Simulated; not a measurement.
# Lattice dynamics of FeSi2 (Linzhiite, P4/mmm), part 3 of 3

Task: relax FeSi2 (Linzhiite, P4/mmm), then find its harmonic phonons.

DFT PBEsol, scalar-relativistic, plane waves, PAW.

So far. Step 3 (Relaxing to small forces for the phonons): The largest force component left is 0.21 meV/Å and the pressure is -0.002 GPa, within the tolerances set. The cell now holds 12.19 Å³/atom. Step 4 (Zone-centre response): Before it was imposed, the acoustic sum rule was missed by 5.3e-5 eV/Å². Small misses are needed for a sound result but don't prove that mesh and cutoff are converged. The lowest optical mode is real, 228 cm⁻¹. The relaxed cell has a = 2.676, c = 5.107 Å (conventional setting).

## 5. Phonons on a q mesh (continued)

Interpolated from a 4×4×2 q mesh. The phonon branches at the labelled points (cm⁻¹):

```csv
point,branch 1,branch 2,branch 3,branch 4,branch 5,branch 6,branch 7,branch 8,branch 9
Γ,0,0,0,228,228,291,291,362,560
halfway,137,137,226,242,272,311,328,368,529
X,176,201,225,239,288,352,368,400,531
halfway,184,263,272,273,295,345,369,376,521
M,181,285,286,286,320,320,392,392,522
halfway,174,209,275,289,295,319,335,337,517
Γ,0,0,0,228,228,291,291,362,560
halfway,72,72,155,229,229,287,287,366,545
Z,103,103,230,230,238,282,282,358,529
halfway,154,193,220,225,268,321,358,378,514
R,169,212,221,243,254,369,418,418,507
halfway,152,263,276,284,303,354,372,401,502
A,129,273,273,327,333,333,393,393,506
halfway,168,213,254,292,312,340,355,358,499
Z,103,103,230,230,238,282,282,358,529
jump to X,176,201,225,239,288,352,368,400,531
halfway,172,206,223,241,267,367,387,410,521
R,169,212,221,243,254,369,418,418,507
jump to M,181,285,286,286,320,320,392,392,522
halfway,157,279,279,306,327,327,392,392,515
A,129,273,273,327,333,333,393,393,506
```

The phonon branches as a text plot (rows in cm⁻¹):

```
    548 |**                  *****
    525 |  ******************     *****                ****** *
    501 |                              ****************      * **
    478 |
    455 |
    431 |                               **
    408 |     ***                      * *****            ****
    385 |    *   ********             * *   * ******       *  ***
    361 |** * *****      **  *****************     ***********
    338 |  ****    **     ***        * *      ****** * *       **
    315 | * **      **********      * *       ** ********     ***
    291 |***  ************** ******* *      ***   ** ******   *
    268 |  **     **    ** **       ****  ********* * ***  **  **
    245 |** *******       *  **    *   *****       * *  ******
    221 |*********            **************        ***  *****
    198 |  *  ***          **        ** **            *** ***
    175 |    ***************         * *****         **   *****
    152 |                        *    *     **     **  **      *
    128 |   *               **      **        *****     **      *
    105 | **                 *    ***                    *
     82 |                    **  *
     58 |**                   * *
     35 |*                    * *
     12 |                      *
         Γ     X      M        Γ   Z     R      A        Z|XR|M A
```

Tetrahedra on a 24×24×12 mesh, mean over bins of 5 cm-1. Interpolated from a 4×4×2 q mesh. Table of phonon density of states by wavenumber; read off at these points:

```
wavenumber (cm⁻¹)  phonon density of states (1/cm⁻¹/cell)
                2                                       0
               18                                  3.0e-5
               32                                  1.8e-4
               48                                  4.2e-4
               62                                  8.5e-4
               78                                  0.0014
               92                                 0.00228
              108                                 0.00388
              122                                 0.00491
              138                                 0.00812
              152                                  0.0137
              168                                  0.0340
              172                                  0.0534
              182                                  0.0248
              198                                  0.0109
              212                                   0.012
              228                                  0.0359
              242                                  0.0301
              258                                  0.0387
              272                                  0.0403
              282                                  0.0532
              292                                  0.0373
              308                                  0.0272
              322                                  0.0302
              332                                  0.0373
              338                                  0.0343
              352                                  0.0442
              368                                  0.0332
              382                                  0.0273
              398                                  0.0158
              412                                   0.006
              428                                       0
              442                                       0
              458                                       0
              472                                       0
              488                                       0
              502                                  0.0211
              518                                  0.0448
              532                                 0.00668
              548                                 0.00216
              562                                       0
```

The partial phonon density of states has structure finer than the step of the table below, so its rows give means over 25 cm⁻¹, whole bins alone (the curve runs from -10 to 586 cm⁻¹). Peaks (cm⁻¹: height): Fe 173.8: 0.0325, 282.5: 0.0145, 387.5: 0.0122; Si 170.0: 0.00968, 230.0: 0.0263, 286.3: 0.0349, 353.8: 0.0301, 515.0: 0.0358.

Phonopy on the run's constants, 21x21x11 mesh, Gaussian sigma 4.3 cm-1. Interpolated from a 4×4×2 q mesh. Table of partial phonon density of states by wavenumber; means over each step; values in 1/cm⁻¹/cell:

| wavenumber (cm⁻¹) | Fe | Si |
| --- | --- | --- |
| 25 | 5.9e-5 | 5.9e-5 |
| 50 | 2.7e-4 | 2.7e-4 |
| 75 | 6.8e-4 | 6.7e-4 |
| 100 | 0.00154 | 0.00149 |
| 125 | 0.00325 | 0.00249 |
| 150 | 0.00952 | 0.00400 |
| 175 | 0.0238 | 0.00728 |
| 200 | 0.00843 | 0.00395 |
| 225 | 0.00679 | 0.0167 |
| 250 | 0.00940 | 0.0249 |
| 275 | 0.0130 | 0.0297 |
| 300 | 0.00777 | 0.0259 |
| 325 | 0.00644 | 0.0259 |
| 350 | 0.00936 | 0.0282 |
| 375 | 0.0115 | 0.0195 |
| 400 | 0.00595 | 0.00946 |
| 425 | 5.7e-4 | 0.00112 |
| 450 | 0 | 0 |
| 475 | 0 | 9.2e-6 |
| 500 | 3.6e-4 | 0.0147 |
| 525 | 0.00118 | 0.0218 |
| 550 | 4.1e-5 | 0.00195 |

Harmonic thermodynamic functions per atom, from the density of states. Interpolated from a 4×4×2 q mesh. Thermodynamic functions, by row:

```
T (K)  F_vib (meV/atom)  S (J/mol-atom/K)  C_V (J/mol-atom/K)
    0             56.66                 0                   0
   50             56.61             0.391               1.376
  100             55.81             3.106               7.531
  200             48.23             11.65               16.91
  300             32.04             19.34               20.72
  400              8.66             25.55                22.4
  500            -20.55             30.66               23.26
  600             -54.6             34.94               23.75
  700            -92.78             38.63               24.06
  800            -134.5             41.86               24.26
  900            -179.4             44.72                24.4
 1000            -227.1              47.3                24.5
```

Harmonic mean-square displacement, third of the trace. Interpolated from a 4×4×2 q mesh. Mean square displacements, by row:

```csv
T (K),Fe1 U_eq (Å²),Si2 U_eq (Å²),Si3 U_eq (Å²)
0,0.00135,0.00205,0.00205
100,0.0016,0.00225,0.00225
300,0.00324,0.00393,0.00393
600,0.00612,0.00718,0.00718
```

Symmetry leaves 12 wavevectors to solve. The lowest mode among them, the acoustic zeros apart, lies at q = (0, 0, -0.5) and is real, 103 cm⁻¹.

## 6. What came out

* space group after relaxation (within 0.01 Å): P4/mmm
* volume per atom: 12.2 Å³
* electronic character: no gap on this mesh
* highest optical mode at the zone centre (no LO-TO term): 560 cm⁻¹
* lowest optical zone-centre mode: 228 cm⁻¹
* lowest mode on the q mesh (acoustic modes at Γ apart): 103 cm⁻¹
* highest frequency on the path or at a solved wavevector: 560 cm⁻¹
* zero-point energy per atom: 56.7 meV
* heat capacity at 300 K: 20.7 J/(mol atoms K)
* vibrational entropy at 300 K: 19.3 J/(mol atoms K)
* Debye temperature (second moment): 598 K
* imaginary modes on the 4×4×2 q mesh: none

**Reading.** The structure is a minimum as far as tested: no mode is imaginary at the 12 irreducible wavevectors of the 4×4×2 mesh, and the softest away from the acoustic zeros lies at 103 cm⁻¹. The optical modes at Γ span 228 to 560 cm⁻¹. The highest mode in this list at Γ, 559.5 cm⁻¹, is mostly motion of Si (100 % of the kinetic energy). On the path and the mesh, the widest gap between branches runs from 422 to 498 cm⁻¹. With no gap, or one that is small against the smearing, the frequencies hang on the k mesh and the smearing, most of all near Kohn anomalies. The phonon runs are without spin polarisation, although Fe often carries a moment. A phonon run warned that its eigensolver left some bands unconverged in a pass. These are harmonic frequencies at zero temperature: anharmonic shifts, linewidths and thermal expansion are left out.

Wall times in the study that this comes from, which may hold more runs than are used here (PBEsol, FeSi2, 3 atoms, cutoff 420 eV), all on 4 threads of Arm Neoverse V2, shared host:

| run | k-mesh | q-mesh | wall time |
| --- | --- | --- | --- |
| SCF | 6×6×4 | – | 0.88 s |
| cell relaxation | 18×18×10 | – | 13 s |
| cell relaxation | 20×20×10 | – | 11 s |
| DFPT phonons | 20×20×10 | – | 45 s |
| DFPT phonons | 20×20×10 | 4×4×2 | 11 min |
| DFPT phonons | 20×20×10 | 2×2×1 | 1.7 min |
| DFPT phonons | 21×21×10 | 3×3×2 | 6.6 min |

[Logs are printed without paths, hosts, clocks, repeated set-up lines and the standing remarks that a program may print on its own settings, such as how far it seeks lower states.]

[Hosts, paths, dates, database ids (printed as entryN), source tags and the programs' standing remarks are cut or masked in the printed files.]
